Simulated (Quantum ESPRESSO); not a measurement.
# FeNi (Tetrataenite): spin-resolved density of states

Where do the states of the two spins of FeNi (Tetrataenite) lie?

Program: Quantum ESPRESSO 7.5. Level of theory: PBE; plane waves with GBRV 1.5 PBE potentials, no spin-orbit coupling. Results are calculated unless marked as measured.

## 1. The starting structure

The structure is tetragonal, space group P4/mmm (No. 123). Conventional cell: a = 2.533 Å, b = 2.533 Å, c = 3.582 Å, α = 90.00°, β = 90.00°, γ = 90.00°. Nearest to Fe lie 8 Ni at 2.53 Å and 4 Fe at 2.53 Å. Ni has 8 Fe at 2.53 Å and 4 Ni at 2.53 Å nearest. Farther neighbours are not listed.

The cell comes from the Crystallography Open Database.

## 2. Ground-state run

This state came out lowest in a comparison of starts that is told elsewhere.

Input file pw.in:

```
&CONTROL
  calculation = 'scf'
  prefix = 'pwscf'
  outdir = './tmp'
  pseudo_dir = './pseudo'
  disk_io = 'low'
  tprnfor = .true.
  tstress = .true.
/
&SYSTEM
  ibrav = 0
  celldm(1) = 8
  nat = 2
  ntyp = 2
  ecutwfc = 40
  ecutrho = 280
  nbnd = 30
  occupations = 'smearing'
  smearing = 'fd'
  degauss = 0.00367493
  nspin = 2
  starting_magnetization(1) = 0.175
  starting_magnetization(2) = 0.0556
/
&ELECTRONS
  conv_thr = 4d-09
  electron_maxstep = 150
  mixing_beta = 0.3
/
ATOMIC_SPECIES
Fe     55.8450 fe_pbe_v1.5.uspp.F.UPF
Ni     58.6934 ni_pbe_v1.4.uspp.F.UPF
CELL_PARAMETERS alat
   0.5983345342096    0.0000000000000    0.0000000000000
   0.0000000000000    0.5983345342096    0.0000000000000
   0.0000000000000    0.0000000000000    0.8461248723012
ATOMIC_POSITIONS crystal
Fe      0.0000000000    0.0000000000    0.0000000000
Ni      0.5000000000    0.5000000000    0.5000000000
K_POINTS automatic
10 10 10 0 0 0
```

Command:

```
$ OMP_NUM_THREADS=1 mpirun -n 2 pw.x -nk 2 -in pw.in > pw.out
```

What it wrote:

```text
Program PWSCF v.7.5 starts

     Message from routine setup:
     using ibrav=0 with symmetry is DISCOURAGED, use correct ibrav instead

     K-points division:     npool     =       2
     Subspace diagonalization in iterative solution of the eigenvalue problem:

     bravais-lattice index     =            0
     lattice parameter (alat)  =       8.0000  a.u.
     unit-cell volume          =     155.0931 (a.u.)^3
     number of atoms/cell      =            2
     number of atomic types    =            2
     number of electrons       =        34.00
     number of Kohn-Sham states=           30
     kinetic-energy cutoff     =      40.0000  Ry
     charge density cutoff     =     280.0000  Ry
     scf convergence threshold =      4.0E-09
     mixing beta               =       0.3000
     number of iterations used =            8  plain     mixing
     Exchange-correlation=  SLA  PW   PBX  PBC
                           (   1   4   3   4   0   0   0)

     celldm(1)=   8.000000  celldm(2)=   0.000000  celldm(3)=   0.000000
     celldm(4)=   0.000000  celldm(5)=   0.000000  celldm(6)=   0.000000

     crystal axes: (cart. coord. in units of alat)
               a(1) = (   0.598335   0.000000   0.000000 )
               a(2) = (   0.000000   0.598335   0.000000 )
               a(3) = (   0.000000   0.000000   0.846125 )

     reciprocal axes: (cart. coord. in units 2 pi/alat)
               b(1) = (  1.671306  0.000000  0.000000 )
               b(2) = (  0.000000  1.671306  0.000000 )
               b(3) = (  0.000000  0.000000  1.181859 )

     PseudoPot. # 1 for Fe read from file:
     fe_pbe_v1.5.uspp.F.UPF
     Pseudo is Ultrasoft + core correction, Zval = 16.0

     PseudoPot. # 2 for Ni read from file:
     ni_pbe_v1.4.uspp.F.UPF
     Pseudo is Ultrasoft + core correction, Zval = 18.0

     atomic species   valence    mass     pseudopotential
     Fe               16.00    55.84500     Fe( 1.00)
     Ni               18.00    58.69340     Ni( 1.00)

     Starting magnetic structure
     atomic species   magnetization
     Fe              0.175
     Ni              0.056

     16 Sym. Ops., with inversion, found

   Cartesian axes

     site n.     atom                  positions (alat units)
         1        Fe     tau(   1) = (   0.0000000   0.0000000   0.0000000  )
         2        Ni     tau(   2) = (   0.2991673   0.2991673   0.4230624  )

     number of k points=   126  Fermi-Dirac smearing, width (Ry)=  0.0037

     Number of k-points >= 100: set verbosity='high' to print them.

     Dense  grid:    12281 G-vectors     FFT dimensions: (  25,  25,  40)

     Smooth grid:     5335 G-vectors     FFT dimensions: (  20,  20,  27)

     Check: negative core charge=   -0.000045
     Generating pointlists ...
     new r_m :   0.2468 (alat units)  1.9744 (a.u.) for type    1
     new r_m :   0.2468 (alat units)  1.9744 (a.u.) for type    2

     Initial potential from superposition of free atoms

     starting charge      31.0000, renormalised to      34.0000
     Starting wfcs are   26 randomized atomic wfcs +    4 random wfcs

     Self-consistent Calculation

     iteration #  1     ecut=    40.00 Ry     beta= 0.30
     Davidson diagonalization with overlap
     ethr =  1.00E-02,  avg # of iterations =  5.1

     total energy              =    -581.55345174 Ry
     estimated scf accuracy    <      42.43525029 Ry

     total magnetization       =     0.82 Bohr mag/cell
     absolute magnetization    =     0.87 Bohr mag/cell

     iteration #  2     ecut=    40.00 Ry     beta= 0.30
     Davidson diagonalization with overlap
     ethr =  1.00E-02,  avg # of iterations =  3.0

     total energy              =    -590.68216180 Ry
     estimated scf accuracy    <      37.63433833 Ry

     total magnetization       =     0.47 Bohr mag/cell
     absolute magnetization    =     0.49 Bohr mag/cell

     [... further iterations left out ...]

     iteration # 15     ecut=    40.00 Ry     beta= 0.30
     Davidson diagonalization with overlap
     ethr =  3.04E-10,  avg # of iterations =  1.0

     total energy              =    -593.63589508 Ry
     estimated scf accuracy    <       0.00000004 Ry

     total magnetization       =     3.37 Bohr mag/cell
     absolute magnetization    =     3.68 Bohr mag/cell

     iteration # 16     ecut=    40.00 Ry     beta= 0.30
     Davidson diagonalization with overlap
     ethr =  1.13E-10,  avg # of iterations =  1.0

     Magnetic moment per site  (integrated on atomic sphere of radius R)
     atom   1 (R=0.247)  charge= 14.4906  magn=  2.7435
     atom   2 (R=0.247)  charge= 16.8131  magn=  0.7172

     End of self-consistent calculation

     Number of k-points >= 100: set verbosity='high' to print the bands.

     the Fermi energy is    17.5268 ev

!    total energy              =    -593.63589513 Ry
     estimated scf accuracy    <          2.4E-09 Ry
     smearing contrib. (-TS)   =      -0.00057509 Ry
     internal energy E=F+TS    =    -593.63532004 Ry

     The total energy is F=E-TS. E is the sum of the following terms:
     one-electron contribution =    -314.24722327 Ry
     hartree contribution      =     177.55322592 Ry
     xc contribution           =     -64.79179118 Ry
     ewald contribution        =    -392.14953150 Ry

     total magnetization       =     3.37 Bohr mag/cell
     absolute magnetization    =     3.68 Bohr mag/cell

     convergence has been achieved in  16 iterations

     Forces acting on atoms (cartesian axes, Ry/au):

     atom    1 type  1   force =     0.00000000    0.00000000    0.00000000
     atom    2 type  2   force =     0.00000000    0.00000000    0.00000000

     Total force =     0.000000     Total SCF correction =     0.000000

     Computing stress (Cartesian axis) and pressure

          total   stress  (Ry/bohr**3)                   (kbar)     P=      -56.18
  -0.00037498   0.00000000   0.00000000          -55.16        0.00        0.00
   0.00000000  -0.00037498   0.00000000            0.00      -55.16        0.00
   0.00000000   0.00000000  -0.00039577            0.00        0.00      -58.22

=------------------------------------------------------------------------------=
   JOB DONE.
=------------------------------------------------------------------------------=
```

Elapsed: 41 s, on 2 MPI ranks of Arm Neoverse V1, shared host; peak memory 0.22 GiB.

Spin moment in the atom's sphere by atom:

| atom | spin moment in the atom's sphere (μB) |
| --- | --- |
| Fe1 | 2.74 |
| Ni2 | 0.72 |

Read from the output:

```
smearing term TS       : 0.007824 eV
pressure               : -5.618 GPa
magnetization          : 3.366 μB
absolute magnetization : 3.678 μB
final state            : ferromagnetic
```

## 3. Projected density of states

Input file projwfc.in:

```
&PROJWFC
  prefix = 'pwscf'
  outdir = './tmp'
  filpdos = 'pdos'
  ngauss = 0
  degauss = 0.01
  DeltaE = 0.05
  Emin = 8.53
  Emax = 22.53
/
```

Command:

```
$ OMP_NUM_THREADS=1 mpirun -n 2 projwfc.x -nk 2 -in projwfc.in > projwfc.out
```

What it wrote:

```text
[banner, memory and clock lines left out]
Program PROJWFC v.7.5 starts

     [... lines left out ...]
     IMPORTANT: XC functional enforced from input :
     Exchange-correlation= PBE
                           (   1   4   3   4   0   0   0)
     Any further DFT definition will be discarded
     Please, verify this is what you really want

     G-vector sticks info

     Check: negative core charge=   -0.000045

     Gaussian broadening (read from input): ngauss,degauss=   0    0.010000

     Calling projwave ....

  Problem Sizes
  natomwfc =           26
  nbnd     =           30
  nkstot   =          252
  npwx     =          686
  nkb      =           36

     Atomic states used for projection
     (read from pseudopotential files):

     state #   1: atom   1 (Fe ), wfc  1 (l=0 m= 1)
     state #   2: atom   1 (Fe ), wfc  2 (l=1 m= 1)
     state #   3: atom   1 (Fe ), wfc  2 (l=1 m= 2)
     state #   4: atom   1 (Fe ), wfc  2 (l=1 m= 3)
     state #   5: atom   1 (Fe ), wfc  3 (l=2 m= 1)
     state #   6: atom   1 (Fe ), wfc  3 (l=2 m= 2)
     state #   7: atom   1 (Fe ), wfc  3 (l=2 m= 3)
     state #   8: atom   1 (Fe ), wfc  3 (l=2 m= 4)
     state #   9: atom   1 (Fe ), wfc  3 (l=2 m= 5)
     state #  10: atom   1 (Fe ), wfc  4 (l=0 m= 1)
     state #  11: atom   1 (Fe ), wfc  5 (l=1 m= 1)
     state #  12: atom   1 (Fe ), wfc  5 (l=1 m= 2)
     state #  13: atom   1 (Fe ), wfc  5 (l=1 m= 3)
     state #  14: atom   2 (Ni ), wfc  1 (l=0 m= 1)
     state #  15: atom   2 (Ni ), wfc  2 (l=1 m= 1)
     state #  16: atom   2 (Ni ), wfc  2 (l=1 m= 2)
     state #  17: atom   2 (Ni ), wfc  2 (l=1 m= 3)
     state #  18: atom   2 (Ni ), wfc  3 (l=2 m= 1)
     state #  19: atom   2 (Ni ), wfc  3 (l=2 m= 2)
     state #  20: atom   2 (Ni ), wfc  3 (l=2 m= 3)
     state #  21: atom   2 (Ni ), wfc  3 (l=2 m= 4)
     state #  22: atom   2 (Ni ), wfc  3 (l=2 m= 5)
     state #  23: atom   2 (Ni ), wfc  4 (l=0 m= 1)
     state #  24: atom   2 (Ni ), wfc  5 (l=1 m= 1)
     state #  25: atom   2 (Ni ), wfc  5 (l=1 m= 2)
     state #  26: atom   2 (Ni ), wfc  5 (l=1 m= 3)

 [... projections of the bands left out ...]

Lowdin Charges:

     Atom #   1: total charge =  15.8499, s =  2.4280, p =  7.1400, d =  6.2818,
                 spin up      =   9.3205, s =  1.2138,
                 spin up      =   9.3205, p =  3.5406, pz=  1.1761, px=  1.1823, py=  1.1823,
                 spin up      =   9.3205, d =  4.5661, dz2=  0.9313, dxz=  0.9025, dyz=  0.9025, dx2-y2=  0.9027, dxy=  0.9272,
                 spin down    =   6.5293, s =  1.2142,
                 spin down    =   6.5293, p =  3.5995, pz=  1.1973, px=  1.2011, py=  1.2011,
                 spin down    =   6.5293, d =  1.7157, dz2=  0.2523, dxz=  0.3622, dyz=  0.3622, dx2-y2=  0.4834, dxy=  0.2555,
                 polarization =   2.7912, s = -0.0004, p = -0.0589, d =  2.8504,
     Atom #   2: total charge =  18.0563, s =  2.4392, p =  7.1150, d =  8.5021,
                 spin up      =   9.3252, s =  1.2010,
                 spin up      =   9.3252, p =  3.4921, pz=  1.1677, px=  1.1622, py=  1.1622,
                 spin up      =   9.3252, d =  4.6321, dz2=  0.9417, dxz=  0.9165, dyz=  0.9165, dx2-y2=  0.9228, dxy=  0.9348,
                 spin down    =   8.7311, s =  1.2383,
                 spin down    =   8.7311, p =  3.6229, pz=  1.2170, px=  1.2030, py=  1.2030,
                 spin down    =   8.7311, d =  3.8699, dz2=  0.7343, dxz=  0.8007, dyz=  0.8007, dx2-y2=  0.6725, dxy=  0.8619,
                 polarization =   0.5940, s = -0.0373, p = -0.1309, d =  0.7622,
     Spilling Parameter:   0.0028
```

Elapsed: 2.1 s, on 2 MPI ranks; peak memory 0.15 GiB; 4.9 s of CPU time.

The density of states has structure finer than the step of the table below, so its rows give means over 0.5 eV, whole bins alone (the curve runs from -9.00 to 5.05 eV). Peaks (eV: height): up -2.50: 3.35, -1.45: 2.77, -0.85: 3.59; down -1.15: 2.76, 0.85: 2.26, 1.55: 2.79, 3.45: 0.601; Fe1 d up -2.45: 1.45, -1.85: 1.23, -0.85: 1.53; Fe1 d down -0.30: 0.952, 0.90: 1.48, 1.55: 2.22; Ni2 d up -2.50: 1.7, -1.45: 1.59, -0.85: 2.02.

Gaussian broadening of 0.136 eV on the SCF mesh. Density of states against energy, zero at the Fermi level; means over each step; values in states/eV/cell:

| energy (eV) | up | down | Fe1 d up | Fe1 d down | Ni2 d up | Ni2 d down |
| --- | --- | --- | --- | --- | --- | --- |
| -8.5 | 0.0425 | 0.0346 | 2.4e-5 | 0 | 4.7e-6 | 0 |
| -8.0 | 0.0586 | 0.0534 | 1.9e-4 | 7.9e-5 | 1.5e-4 | 9.9e-5 |
| -7.5 | 0.108 | 0.104 | 9.3e-4 | 4.0e-4 | 6.4e-4 | 4.7e-4 |
| -7.0 | 0.0890 | 0.0766 | 0.00186 | 6.0e-4 | 0.00126 | 7.3e-4 |
| -6.5 | 0.166 | 0.161 | 0.00600 | 0.00225 | 0.00406 | 0.00285 |
| -6.0 | 0.200 | 0.147 | 0.0158 | 0.00390 | 0.0103 | 0.00526 |
| -5.5 | 0.297 | 0.154 | 0.0534 | 0.00645 | 0.0304 | 0.00758 |
| -5.0 | 0.807 | 0.272 | 0.307 | 0.0179 | 0.157 | 0.0246 |
| -4.5 | 1.33 | 0.323 | 0.589 | 0.0369 | 0.400 | 0.0518 |
| -4.0 | 1.90 | 0.649 | 0.931 | 0.110 | 0.675 | 0.220 |
| -3.5 | 1.74 | 0.992 | 0.901 | 0.200 | 0.625 | 0.431 |
| -3.0 | 2.25 | 1.47 | 1.07 | 0.323 | 0.929 | 0.854 |
| -2.5 | 3.06 | 1.69 | 1.30 | 0.329 | 1.52 | 1.10 |
| -2.0 | 2.42 | 1.78 | 1.07 | 0.282 | 1.18 | 1.22 |
| -1.5 | 2.54 | 2.02 | 1.01 | 0.455 | 1.44 | 1.32 |
| -1.0 | 2.89 | 2.30 | 1.18 | 0.568 | 1.66 | 1.44 |
| -0.5 | 1.31 | 1.88 | 0.644 | 0.811 | 0.583 | 0.872 |
| 0.0 | 0.268 | 0.995 | 0.0905 | 0.571 | 0.0911 | 0.331 |
| 0.5 | 0.256 | 1.46 | 0.0581 | 0.798 | 0.0846 | 0.584 |
| 1.0 | 0.354 | 1.91 | 0.0992 | 1.35 | 0.0839 | 0.446 |
| 1.5 | 0.237 | 2.33 | 0.0579 | 1.86 | 0.0449 | 0.372 |
| 2.0 | 0.259 | 0.939 | 0.0529 | 0.705 | 0.0445 | 0.132 |
| 2.5 | 0.244 | 0.344 | 0.0394 | 0.191 | 0.0334 | 0.0570 |
| 3.0 | 0.266 | 0.274 | 0.0462 | 0.131 | 0.0373 | 0.0391 |
| 3.5 | 0.220 | 0.411 | 0.0327 | 0.209 | 0.0268 | 0.0435 |
| 4.0 | 0.220 | 0.247 | 0.0288 | 0.0933 | 0.0239 | 0.0294 |
| 4.5 | 0.124 | 0.284 | 0.0154 | 0.100 | 0.0126 | 0.0313 |

## 4. Results

```json
{
  "state": "ferromagnetic",
  "largest moment in a sphere": "2.74 μB"
}
```

The most distinct maxima of the density of states (up) lie at -2.50, -1.45 and -0.85 eV, the highest at -0.847 eV. These are Kohn–Sham states without spin–orbit coupling, on the mesh of the self-consistent run.

[Logs and program files are shortened in this print: banners, set-up blocks, solver, clock and traceback lines can be left out without a mark of their own.]

[Logs are printed without paths, hosts, clocks, repeated set-up lines and the standing remarks that a program may print on its own settings, such as how far it seeks lower states.]

[Hosts, paths, dates, database ids (printed as entryN), source tags and the programs' standing remarks are cut or masked in the printed files.]

[Where a cell is said to come from a database of computed structures, the database is the Materials Project.]
